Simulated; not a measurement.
# Charge state −1 of S_i (6-fold void) in MgS (F-43m)

Aim: the structure, spin and electronic states of S_i (6-fold void) in MgS (F-43m) with charge −1. The model is a cell of 54 host atoms with 1 S put in.

Method: plane-wave PAW DFT, r2SCAN; relaxation and single points of a defect supercell at fixed charge in a uniform background.

**1. Starting point**

The cell holds 55 atoms: 27 Mg and 28 S. Its edges and angles: a = 12.014 Å, b = 12.014 Å, c = 12.014 Å, α = 60.0°, β = 60.0°, γ = 60.0°. It derives from MgS (space group F-43m). Nearest the centre at fractional (0.708, 0.208, 0.208): S55 at 0.00 Å, S38 at 2.35 Å, Mg39 at 2.35 Å, Mg43 at 2.35 Å, S44 at 2.35 Å, S40 at 2.35 Å, Mg45 at 2.35 Å, S26 at 3.68 Å. The cell carries charge −1.

As a file:

```xyz
55
Lattice="0.0000 8.4952 8.4952 8.4952 0.0000 8.4952 8.4952 8.4952 0.0000" Properties=species:S:1:pos:R:3 pbc="T T T"
Mg    0.0000    0.0000    0.0000
S     1.4159    1.4159    1.4159
Mg    2.8317    2.8317    0.0000
S     4.2476    4.2476    1.4159
Mg    5.6634    5.6634    0.0000
S     7.0793    7.0793    1.4159
Mg    2.8317    0.0000    2.8317
S     4.2476    1.4159    4.2476
Mg    5.6634    2.8317    2.8317
S     7.0793    4.2476    4.2476
Mg    8.4952    5.6634    2.8317
S     9.9110    7.0793    4.2476
Mg    5.6634    0.0000    5.6634
S     7.0793    1.4159    7.0793
Mg    8.4952    2.8317    5.6634
S     9.9110    4.2476    7.0793
Mg   11.3269    5.6634    5.6634
S    12.7427    7.0793    7.0793
Mg    0.0000    2.8317    2.8317
S     1.4159    4.2476    4.2476
Mg    2.8317    5.6634    2.8317
S     4.2476    7.0793    4.2476
Mg    5.6634    8.4952    2.8317
S     7.0793    9.9110    4.2476
Mg    2.8317    2.8317    5.6634
S     4.2476    4.2476    7.0793
Mg    5.6634    5.6634    5.6634
S     7.0793    7.0793    7.0793
Mg    8.4952    8.4952    5.6634
S     9.9110    9.9110    7.0793
Mg    5.6634    2.8317    8.4952
S     7.0793    4.2476    9.9110
Mg    8.4952    5.6634    8.4952
S     9.9110    7.0793    9.9110
Mg   11.3269    8.4952    8.4952
S    12.7427    9.9110    9.9110
Mg    0.0000    5.6634    5.6634
S     1.4159    7.0793    7.0793
Mg    2.8317    8.4952    5.6634
S     4.2476    9.9110    7.0793
Mg    5.6634   11.3269    5.6634
S     7.0793   12.7427    7.0793
Mg    2.8317    5.6634    8.4952
S     4.2476    7.0793    9.9110
Mg    5.6634    8.4952    8.4952
S     7.0793    9.9110    9.9110
Mg    8.4952   11.3269    8.4952
S     9.9110   12.7427    9.9110
Mg    5.6634    5.6634   11.3269
S     7.0793    7.0793   12.7427
Mg    8.4952    8.4952   11.3269
S     9.9110    9.9110   12.7427
Mg   11.3269   11.3269   11.3269
S    12.7427   12.7427   12.7427
S     3.5396    7.7872    7.7872
```

Known beforehand: the electronic dielectric constant, 4.14, and the static one, 6.73, computed on the host (DFPT, PBEsol, on the r2SCAN cell), and a cell off the functional's own equilibrium shifts the ionic part.

The cell's shortest repeat is 12.0 Å.

Spin is on, and the cell's moment is fixed at 1 μB.

**2. Relaxing the atoms, r2SCAN**

Each atom starts 0.05 Å or so off its site in a random direction: a symmetric start keeps its symmetry, and would miss off-centre moves and Jahn–Teller distortions. Forces are taken at one point at (¼, ¼, ¼). The cell holds 1 electron more than the neutral one, with a uniform background that keeps it neutral on the whole. The electron count is odd, so at least one spin is unpaired; this run locks the moment at 1 μB.

qm1_M1.relax/input.yaml reads:

```yaml
crystal:
  lattice:
    - [0.0, 2.83172021, 2.83172021]
    - [2.83172021, 0.0, 2.83172021]
    - [2.83172021, 2.83172021, 0.0]
  atoms:
    - { symbol: Mg, position: [0.0, 0.0, 0.0] }
    - { symbol: S, position: [0.25, 0.25, 0.25] }
  supercell: [3, 3, 3]
  defects:
    - { interstitial: { symbol: S, position: [0.708333, 0.208333, 0.208333] } }
total_charge: -1
basis:
  ecutwfc: 500
  xc_grid: 2
hamiltonian:
  xc: r2scan
  pseudopotentials: { kind: paw, paw: { folder: soft_1 } }
kpoints:
  mp_grid: { grid: [1, 1, 1], shift: [0.25, 0.25, 0.25] }
magnetization:
  spin_polarized: true
  initial_magnetization: 1
  spin_locking: { lock_magnetization: hard }
scf:
  occupations: { method: fixed }
  max_iter: 60
output:
  forces: true
  charged_corrections: { epsilon: 4.14, static_epsilon: 6.73 }
relax:
  f_tol: 0.02
  max_steps: 80
  random_displacement: { amplitude: 0.05, seed: 429 }
checkpoint:
  write: "../qm1_M1.relax.run"
  compress: false
  write_wavefunctions: true
  write_every: 100000
```

The run is started by

```sh
$ dft run input.yaml --threads 4 --pin off --max-ram 15073MiB --backend cpu --events-out ev --progress --plain --runs-dir out
```

Numbers of over 12 decimals in the logs are rounded to 6 here.

Output:

```text
[... repeated set-up lines and file paths are left out, and long positions are rounded to six places ...]
Warning: This run holds its total moment fixed (magnetization.spin_locking.lock_magnetization: hard) and mixes its density by anderson or broyden (scf.mixing.algorithm, typed or taken by auto). [...]
Engine: dft, aarch64-unknown-linux-gnu
Pseudopotentials: kind: paw
Pseudopotential: Mg, paw, valence charge 10, recommended cutoff 500 eV (meta_gga), soft_1/Mg.paw
Pseudopotential: S, paw, valence charge 6, recommended cutoff 500 eV (meta_gga), soft_1/S.paw
Functional definition: r2SCAN
  parameter k0 = 0.174
  parameter k1 = 0.065
  parameter a1 = 4.9479
  exchange = r2scan_x(k0 = k0, k1 = k1, a1 = a1)
  correlation = r2scan_c
Crystal: 55 atoms, lattice volume = 1226.153 Å³
Basis set: ecut = 500 eV, 30923 PW (Γ), exchange–correlation on 180×180×180 points (8 copies of the dense FFT grid, shifted against one another)
Bands: 275, of which v1, the nominal top of the filled ones, is band 220 counted from 1 (219 counted from 0)
Symmetry: 1 space group operations
k-points: 1
Non-local potential: Mg, projectors of the file, l = 0: 3, l = 1: 2, l = 2: 1
Non-local potential: S, projectors of the file, l = 0: 2, l = 1: 2, l = 2: 1
PAW form: soft (Blöchl's): semilocal exchange-correlation on the pseudo side does not see the compensation charge
PAW frozen core: Mg, regenerated for the run's functional (the file was generated under x = pbe(κ = 0.804, μ = 0.219515), c = pbe(β = 0.066725))
PAW frozen core: S, regenerated for the run's functional (the file was generated under x = pbe(κ = 0.804, μ = 0.219515), c = pbe(β = 0.066725))
PAW one-centre angular grid: Mg, 302 points (default); XC on 224 Gauss nodes
PAW one-centre angular grid: S, 302 points (default); XC on 160 Gauss nodes
Initial density: superposition of atomic densities (chi_scale 0.1, normalization cell, long waves kept (reshape's long-wave potential 0.16 eV rms))
Starting moments: Σ|m| = 1 μB on 55 of 55 sites
Initial wavefunctions: pseudopotential atomic-orbital guess
Functional: x = r2scan, c = r2scan; τ floored in thin density (d = 2e-4 eV/Å³)
SCF iter   1: F=—  HF=-77448.563738 eV  |F-HF|=—  |Δ(HF+E_count)|=         —  Δρ=2.03e-2 (↑1.85e-2 ↓2.03e-2)  dr2=1.67e1  dr2_τ=1.20e-1  dr2_m=1.10e-1  M=1.000 μB ∫|m|=1.041 μB  β_m=1.20  ethr=3.10e-3  ⟨swp⟩=5.0  Hψ=1658  notcnv=0  defer=102
preconditioner: auto → Resta (q_TF=auto, 2.299 Å⁻¹)  ε∞=3.2  [insulator: Δε(μ)=0.232 eV  Ē_g=10.696 eV  n_scr=258 (ndim 8)  ℏωp=15.8 eV  f_vac=0.000  ε∞_Penn≈3.2]
spin=Collinear: Resta preconditioning applied to the charge; magnetization (m = ρ↑ − ρ↓) channel mixes plain (no charge-response kernel on spin).
SCF iter   2: F=—  HF=-77449.508169 eV  |F-HF|=—  |Δ(HF+E_count)|=   9.44e-1  Δρ=1.37e-2 (↑1.37e-2 ↓1.34e-2)  dr2=8.75e0  dr2_τ=2.94e-2  dr2_m=2.49e-3  M=1.000 μB ∫|m|=1.168 μB  β_m=1.20  ethr=3.10e-3  ⟨swp⟩=2.5  Hψ=761  notcnv=0  defer=105  κ⁻¹=1.0e0(r=1)
SCF iter   3: F=—  HF=-77451.043726 eV  |F-HF|=—  |Δ(HF+E_count)|=    1.54e0  Δρ=3.96e-3 (↑3.96e-3 ↓3.96e-3)  dr2=7.08e-1  dr2_τ=4.95e-3  dr2_m=1.11e-2  M=1.000 μB ∫|m|=1.266 μB  β_m=1.20  ethr=1.99e-3  ⟨swp⟩=2.5  Hψ=778  notcnv=0  defer=106  κ⁻¹=3.8e-2(r=2)
SCF iter   4: F=—  HF=-77451.401234 eV  |F-HF|=—  |Δ(HF+E_count)|=   3.58e-1  Δρ=2.63e-3 (↑2.34e-3 ↓2.63e-3)  dr2=2.13e-1  dr2_τ=1.33e-3  dr2_m=1.64e-3  M=1.000 μB ∫|m|=1.214 μB  β_m=1.20  ethr=1.61e-4  ⟨swp⟩=2.5  Hψ=817  notcnv=0  defer=106  κ⁻¹=9.2e-3(r=3)
SCF iter   5: F=—  HF=-77451.418619 eV  |F-HF|=—  |Δ(HF+E_count)|=   1.74e-2  Δρ=8.85e-4 (↑8.85e-4 ↓7.61e-4)  dr2=2.75e-2  dr2_τ=2.01e-4  dr2_m=1.29e-3  M=1.000 μB ∫|m|=1.172 μB  β_m=1.20  ethr=4.85e-5  ⟨swp⟩=2.5  Hψ=889  notcnv=0  defer=107  κ⁻¹=3.3e-3(r=4)
SCF iter   6: F=—  HF=-77451.431934 eV  |F-HF|=—  |Δ(HF+E_count)|=   1.33e-2  Δρ=3.80e-4 (↑3.80e-4 ↓3.78e-4)  dr2=5.19e-3  dr2_τ=5.79e-5  dr2_m=3.99e-5  M=1.000 μB ∫|m|=1.181 μB  β_m=1.20  ethr=6.27e-6  ⟨swp⟩=2.5  Hψ=676  notcnv=0  defer=107  κ⁻¹=2.9e-4(r=5)
SCF iter   7: F=—  HF=-77451.435656 eV  |F-HF|=—  |Δ(HF+E_count)|=   3.72e-3  Δρ=2.12e-4 (↑2.12e-4 ↓2.10e-4)  dr2=1.49e-3  dr2_τ=1.41e-5  dr2_m=1.93e-5  M=1.000 μB ∫|m|=1.193 μB  β_m=1.20  ethr=1.18e-6  ⟨swp⟩=3.0  Hψ=726  notcnv=0  defer=107  κ⁻¹=7.8e-5(r=6)
SCF iter   8: F=—  HF=-77451.437355 eV  |F-HF|=—  |Δ(HF+E_count)|=   1.70e-3  Δρ=7.57e-5 (↑7.57e-5 ↓7.52e-5)  dr2=2.67e-4  dr2_τ=2.07e-6  dr2_m=2.42e-6  M=1.000 μB ∫|m|=1.189 μB  β_m=1.20  ethr=3.40e-7  ⟨swp⟩=2.0  Hψ=777  notcnv=0  defer=107  κ⁻¹=1.6e-5(r=7)
SCF iter   9: F=—  HF=-77451.437480 eV  |F-HF|=—  |Δ(HF+E_count)|=   1.26e-4  Δρ=3.06e-5 (↑3.06e-5 ↓3.05e-5)  dr2=3.80e-5  dr2_τ=2.60e-7  dr2_m=9.19e-7  M=1.000 μB ∫|m|=1.187 μB  β_m=1.20  ethr=6.07e-8  ⟨swp⟩=2.0  Hψ=671  notcnv=0  defer=107  κ⁻¹=5.3e-6(r=8)
SCF iter  10: F=—  HF=-77451.437501 eV  |F-HF|=—  |Δ(HF+E_count)|=   2.00e-5  Δρ=1.74e-5 (↑1.71e-5 ↓1.74e-5)  dr2=9.61e-6  dr2_τ=1.52e-7  dr2_m=6.49e-8  M=1.000 μB ∫|m|=1.188 μB  β_m=1.20  ethr=2.28e-9  ⟨swp⟩=5.0  Hψ=1590  notcnv=0  κ⁻¹=4.8e-7(r=8)
SCF iter  11: F=-77451.437513 eV  HF=-77451.437510 eV  |F-HF|=3.50e-6  |Δ(HF+E_count)|=   9.36e-6  Δρ=9.41e-6 (↑9.31e-6 ↓9.41e-6)  dr2=2.87e-6  dr2_τ=3.32e-8  dr2_m=4.17e-8  M=1.000 μB ∫|m|=1.188 μB  ethr=2.19e-9  ⟨swp⟩=4.0  Hψ=1632  notcnv=0
SCF 1 converged in 11 iterations: F = -77451.437513 eV  dr2 = 2.87e-6
  greatest PAW one-centre occupation: 1.000 electrons in one spin orbital (limit 2), on the Mg atom at site 42 (counted from 0), in its partial waves of l = 0
relax step   1: F+E_penalty+E_count = -77451.43751337 eV  Δ(F+E_penalty+E_count) = +0.000e0 eV  max|allowed force component| = 4.516e0 eV/Å  Δτ_max = 0.0000 Å  (11 SCF iters, dr2 threshold 1.00e-5 eV, accepted)
[... the SCF cycles and remarks between the steps are left out from here to the last step ...]
relax step   2: F+E_penalty+E_count = -77453.91488969 eV  Δ(F+E_penalty+E_count) = -2.477e0 eV  max|allowed force component| = 2.168e0 eV/Å  Δτ_max = 0.1992 Å  (8 SCF iters, dr2 threshold 1.00e-4 eV, accepted)
relax step   3: F+E_penalty+E_count = -77454.64607235 eV  Δ(F+E_penalty+E_count) = -7.312e-1 eV  max|allowed force component| = 1.516e0 eV/Å  Δτ_max = 0.2000 Å  (7 SCF iters, dr2 threshold 1.00e-4 eV, accepted)
relax step   4: F+E_penalty+E_count = -77455.05486859 eV  Δ(F+E_penalty+E_count) = -4.088e-1 eV  max|allowed force component| = 6.158e-1 eV/Å  Δτ_max = 0.1628 Å  (7 SCF iters, dr2 threshold 1.00e-4 eV, accepted)
[...]
SCF iter   2: F=—  HF=-77455.469085 eV  |F-HF|=—  |Δ(HF+E_count)|=   1.84e-3  Δρ=1.40e-4 (↑1.36e-4 ↓1.40e-4)  dr2=4.91e-4  dr2_τ=7.99e-6  dr2_m=2.58e-6  M=1.000 μB ∫|m|=1.177 μB  β_m=1.20  ethr=2.01e-7  ⟨swp⟩=3.0  Hψ=1114  notcnv=0  defer=107  κ⁻¹=1.0e0(r=1)
SCF iter   3: F=—  HF=-77455.469218 eV  |F-HF|=—  |Δ(HF+E_count)|=   1.33e-4  Δρ=8.43e-5 (↑8.25e-5 ↓8.43e-5)  dr2=1.86e-4  dr2_τ=2.97e-6  dr2_m=2.97e-7  M=1.000 μB ∫|m|=1.177 μB  β_m=1.20  ethr=1.12e-7  ⟨swp⟩=2.0  Hψ=844  notcnv=0  defer=105  κ⁻¹=6.6e-2(r=2)
SCF iter   4: F=—  HF=-77455.469308 eV  |F-HF|=—  |Δ(HF+E_count)|=   8.93e-5  Δρ=1.80e-5 (↑1.80e-5 ↓1.78e-5)  dr2=1.62e-5  dr2_τ=9.37e-8  dr2_m=3.87e-7  M=1.000 μB ∫|m|=1.177 μB  β_m=1.20  ethr=4.23e-8  ⟨swp⟩=2.0  Hψ=884  notcnv=0  defer=102  κ⁻¹=4.3e-3(r=3)
SCF iter   5: F=—  HF=-77455.469876 eV  |F-HF|=—  |Δ(HF+E_count)|=   5.68e-4  Δρ=1.03e-5 (↑1.03e-5 ↓8.89e-6)  dr2=5.25e-6  dr2_τ=2.85e-8  dr2_m=5.40e-8  M=1.000 μB ∫|m|=1.177 μB  β_m=1.20  ethr=3.68e-9  ⟨swp⟩=2.5  Hψ=844  notcnv=0  defer=102  κ⁻¹=2.2e-3(r=4)
SCF iter   6: F=—  HF=-77455.469877 eV  |F-HF|=—  |Δ(HF+E_count)|=   1.03e-6  Δρ=5.03e-6 (↑4.45e-6 ↓5.03e-6)  dr2=9.32e-7  dr2_τ=1.20e-8  dr2_m=3.21e-8  M=1.000 μB ∫|m|=1.177 μB  β_m=1.20  ethr=1.20e-9  ⟨swp⟩=2.0  Hψ=757  notcnv=0  defer=102  κ⁻¹=4.5e-4(r=5)
SCF iter   7: F=—  HF=-77455.469877 eV  |F-HF|=—  |Δ(HF+E_count)|=   3.86e-7  Δρ=2.66e-6 (↑2.66e-6 ↓2.51e-6)  dr2=3.07e-7  dr2_τ=2.57e-9  dr2_m=1.34e-9  M=1.000 μB ∫|m|=1.177 μB  β_m=1.20  ethr=2.12e-10  ⟨swp⟩=2.5  Hψ=683  notcnv=0  defer=102  κ⁻¹=9.1e-5(r=6)
SCF iter   8: F=—  HF=-77455.469877 eV  |F-HF|=—  |Δ(HF+E_count)|=   1.54e-7  Δρ=1.05e-6 (↑1.04e-6 ↓1.05e-6)  dr2=3.99e-8  dr2_τ=4.08e-10  dr2_m=1.33e-9  M=1.000 μB ∫|m|=1.177 μB  β_m=1.20  ethr=2.28e-11  ⟨swp⟩=3.0  Hψ=1849  notcnv=0  κ⁻¹=1.3e-5(r=7)
SCF iter   9: F=-77455.469877 eV  HF=-77455.469877 eV  |F-HF|=9.09e-9  |Δ(HF+E_count)|=   3.04e-8  Δρ=6.14e-7 (↑5.49e-7 ↓6.14e-7)  dr2=1.50e-8  dr2_τ=6.66e-11  dr2_m=1.42e-10  M=1.000 μB ∫|m|=1.177 μB  ethr=9.10e-12  ⟨swp⟩=4.0  Hψ=1340  notcnv=0
SCF 11 converged in 9 iterations: F = -77455.469877 eV  dr2 = 1.50e-8
relax step  11: F+E_penalty+E_count = -77455.46987732 eV  Δ(F+E_penalty+E_count) = -7.386e-4 eV  max|allowed force component| = 9.521e-3 eV/Å  Δτ_max = 0.0131 Å  (9 SCF iters, accepted)
NSCF: frozen V_eff on 1 k-points
the band table was solved once a step of the walk had ended and its energy, with any forces and stress, was formed, with the checks that follow a solve (2709 applications of the Hamiltonian). They found nothing against the state; [...]
iter 1 solved again at ethr=3.42e-12 eV; its pass at ethr=3.10e-3 eV (dr2=1.50e-8 eV) is discarded
SCF iter   1: F=—  HF=-77455.469877 eV  |F-HF|=—  |Δ(HF+E_count)|=         —  Δρ=6.14e-7 (↑5.49e-7 ↓6.14e-7)  dr2=1.50e-8  dr2_τ=6.64e-11  dr2_m=1.43e-10  M=1.000 μB ∫|m|=1.177 μB  β_m=1.20  ethr=3.42e-12  ⟨swp⟩=1.0  Hψ=1532  notcnv=0
SCF iter   2: F=-77455.469877 eV  HF=-77455.469877 eV  |F-HF|=6.21e-9  |Δ(HF+E_count)|=   4.93e-9  Δρ=4.32e-7 (↑4.32e-7 ↓4.19e-7)  dr2=8.06e-9  dr2_τ=3.45e-11  dr2_m=8.56e-12  M=1.000 μB ∫|m|=1.177 μB  ethr=3.41e-12  ⟨swp⟩=3.0  Hψ=1165  notcnv=0
SCF 12 converged in 2 iterations: F = -77455.469877 eV  dr2 = 8.06e-9
NSCF: frozen V_eff on 1 k-points
the band table was solved once a step of the walk had ended and its energy, with any forces and stress, was formed, with the checks that follow a solve (1823 applications of the Hamiltonian). They found nothing against the state; [...]
SCF converged after 2 iterations
Stability not checked: this state was not tested for a lower state beside it, because the mixer in use, unlike msr1, does not test its closes by its own steps (another_mixer; see scf.mixing.algorithm and scf.lower_state_search)
Magnetization: 1.0000 μB (220.0000 up, 219.0000 down)
Absolute magnetization: 1.1741 μB (∫|ρ↑−ρ↓|, with the PAW one-centre terms)
Spin contamination: 0.0059 ħ² per cell (⟨S²⟩ above its minimum at these occupations)
Per-site moments (μB) at R_I (Å): [(2.6676901920973806e-5, 0.983845), (-0.000363277, 1.006135), (0.000284804, 0.984256), [... 52 left out ...]
Free energy (F): -77455.469877 eV
Harris-Foulkes:  -77455.469877 eV  (|F-HF|=6.21e-9)
Internal energy: -77455.469877 eV  (E = F + TS)
E sigma→0 (E₀):  -77455.469877 eV
Fermi energy:    4.806855 (↑ 4.806855, ↓ 4.253294) eV
--- Per-component energies (eV) ---
  E_band       = -10405.924684
  E_kinetic    = 4903.404938
  E_local      = -53636.024863  (includes V_loc(G=0)·N_el)
  E_nonlocal   = 6227.149268
  E_hartree    = 18659.017591
  E_xc         = -3070.448785
  E_vxc        = -3525.348497  (∫ρ·V_xc dr)
  E_paw        = -25508.782370  (= ΣΔE_a)
  E_vpaw       = -1876.078184  (= ΣTr[D̂ρ^β])
  E_aug_tail   = -0.000565  (compensation charges beyond the density's cutoff)
  E_vtau       = 182.937924  (kinetic-family band-sum trace: ∫τ·v_τ [+ j·A + Jᵃ·Aᵃ] dr)
  E_ewald      = -25026.004005
  E_core_change = -3.781086  (= ΣΔE_core)
  E_smearing   = -0.000000  (= −TS)
  E_closure    = 0.000000  (closes the sum)
  E_deformation_potential = -10.633752  (in the stress; not in F)
  Σ components = -77455.469877   (vs F -77455.469877, Δ=0.00e0)
--- Forces (eV/Å), atoms counted from 1 ---
  atom   1  Mg     0.00146751    -0.00034715    -0.00064824
  atom   2  S     -0.00077412     0.00082915    -0.00099151
  [... 19 atoms left out ...]
  atom  22  S      0.00033940     0.00016555     0.00357259
  [... 3 atoms left out ...]
  atom  26  S     -0.00135079    -0.00068406     0.00085568
  [... 11 atoms left out ...]
  atom  38  S      0.00021057    -0.00007523     0.00026654
  atom  39  Mg    -0.00100848    -0.00073350     0.00130999
  atom  40  S      0.00033194    -0.00100423     0.00080895
  [... 2 atoms left out ...]
  atom  43  Mg    -0.00053170     0.00081980     0.00121618
  atom  44  S      0.00044724     0.00146268    -0.00917305
  atom  45  Mg    -0.00106798    -0.00078855     0.00000224
  [... 9 atoms left out ...]
  atom  55  S     -0.00233792     0.00141835     0.00925499
  max |Σ_I F_I| component: 1.91e-2 eV/Å
--- Charged-cell corrections in eV (Makov–Payne, q = -1.000 e, ε = 6.730) ---
  F (periodic)     = -77455.469877  (uncorrected; the corrections below are reported, never added to it)
  E_corr1          = +0.288690  (monopole, q²α_M/2εL)
  F Makov-Payne    = -77455.181188  (F + E_corr1; no measured alignment; for a localised charge, not one spread in a band: unchecked)
  no potential alignment in this run, which stands beside a crystal: run the host's input off dft write-host-input, and read the two finished runs by dft place-levels (neither reads a slab, a wire or a sheet, whose cell leaves a vacuum)
--- Band table (eV) ---
  k-point 0 ↑: bands = ["-73.7402", "-73.7399", "-73.7362", "-73.7183", [... 267 left out ...] "11.2867", "11.3034", "11.3821", "11.4001"]
  k-point 0 ↓: bands = ["-73.7402", "-73.7399", "-73.7362", "-73.7184", [... 267 left out ...] "11.2925", "11.3078", "11.3975", "11.4087"]
--- Relaxed structure (11 steps of the walk, 11 accepted, 0 SCFs on fresh bases) ---
  F+E_penalty+E_count = -77455.46987732 eV   max|allowed force component| = 9.521e-3 eV/Å
  atoms:
    - { symbol: Mg, position: [0.004715, -0.004033, -0.006223] }
    - { symbol: S, position: [0.079551, 0.075531, 0.091047] }
    [... 19 atoms left out ...]
    - { symbol: S, position: [0.421662, 0.084680, 0.415403] }
    [... 3 atoms left out ...]
    - { symbol: S, position: [0.406869, 0.425080, 0.064151] }
    [... 11 atoms left out ...]
    - { symbol: S, position: [0.762279, 0.069818, 0.064199] }
    - { symbol: Mg, position: [0.675585, 0.027376, 0.316040] }
    - { symbol: S, position: [0.762709, 0.060411, 0.446600] }
    [... 2 atoms left out ...]
    - { symbol: Mg, position: [0.663489, 0.326371, -0.011666] }
    - { symbol: S, position: [0.769296, 0.431927, 0.029883] }
    - { symbol: Mg, position: [0.648854, 0.311919, 0.383862] }
    [... 9 atoms left out ...]
    - { symbol: S, position: [0.619623, 0.283034, 0.224120] }
```

The job ended after 11 min (4 threads of Arm Neoverse V1, shared host; peak memory 5 GiB).

Step by step:

| step | energy less that of the first step (eV) | largest force component (eV/Å) |
| --- | --- | --- |
| 1 | 0.0000 | 4.5159 |
| 2 | -2.4774 | 2.1678 |
| 3 | -3.2086 | 1.5159 |
| 4 | -3.6174 | 0.6158 |
| 5 | -3.7748 | 0.5937 |
| 6 | -3.9335 | 0.2085 |
| 7 | -4.0258 | 0.0593 |
| 8 | -4.0306 | 0.0348 |
| 9 | -4.0307 | 0.0508 |
| 10 | -4.0316 | 0.0258 |
| 11 | -4.0324 | 0.0095 |

The atoms that moved most (Å, from the sites as typed, ahead of the random displacement, the mean shift of all atoms taken out):

| atom | dx | dy | dz | length |
| --- | --- | --- | --- | --- |
| S55 | 0.768 | -0.627 | -0.118 | 0.998 |
| S44 | -0.325 | -0.297 | 0.295 | 0.530 |
| Mg45 | 0.247 | 0.271 | -0.332 | 0.494 |
| S40 | 0.059 | 0.355 | -0.085 | 0.370 |
| S28 | 0.330 | 0.083 | -0.088 | 0.352 |
| Mg27 | -0.102 | 0.107 | 0.307 | 0.341 |
| Mg39 | 0.085 | -0.078 | 0.310 | 0.331 |
| S38 | -0.278 | -0.065 | -0.009 | 0.286 |

The largest force component ends at 0.0095 eV/Å, within the tolerance of 0.02 eV/Å. The energy fell by 4.03 eV, counted from the randomly displaced start.

Neighbours of S55 at the end:

| atom | distance (Å) |
| --- | --- |
| Mg45 | 2.321 |
| Mg43 | 2.425 |
| Mg27 | 2.528 |
| Mg39 | 2.528 |
| S44 | 2.593 |
| S28 | 3.175 |
| S40 | 3.178 |
| S26 | 3.226 |
| S38 | 3.229 |

(Continued in part 2 of 2.)

[Logs are printed without paths, hosts, clocks, repeated set-up lines and the standing remarks that a program may print on its own settings, such as how far it seeks lower states.]

[Hosts, paths, dates, database ids (printed as entryN), source tags and the programs' standing remarks are cut or masked in the printed files.]

[A defect's name tells the site on which it was built; relaxed atoms can leave that site.]

[For some hosts the program warned that the k-mesh of the response run may be too coarse for force constants and the static dielectric constant; such warnings are not shown here.]
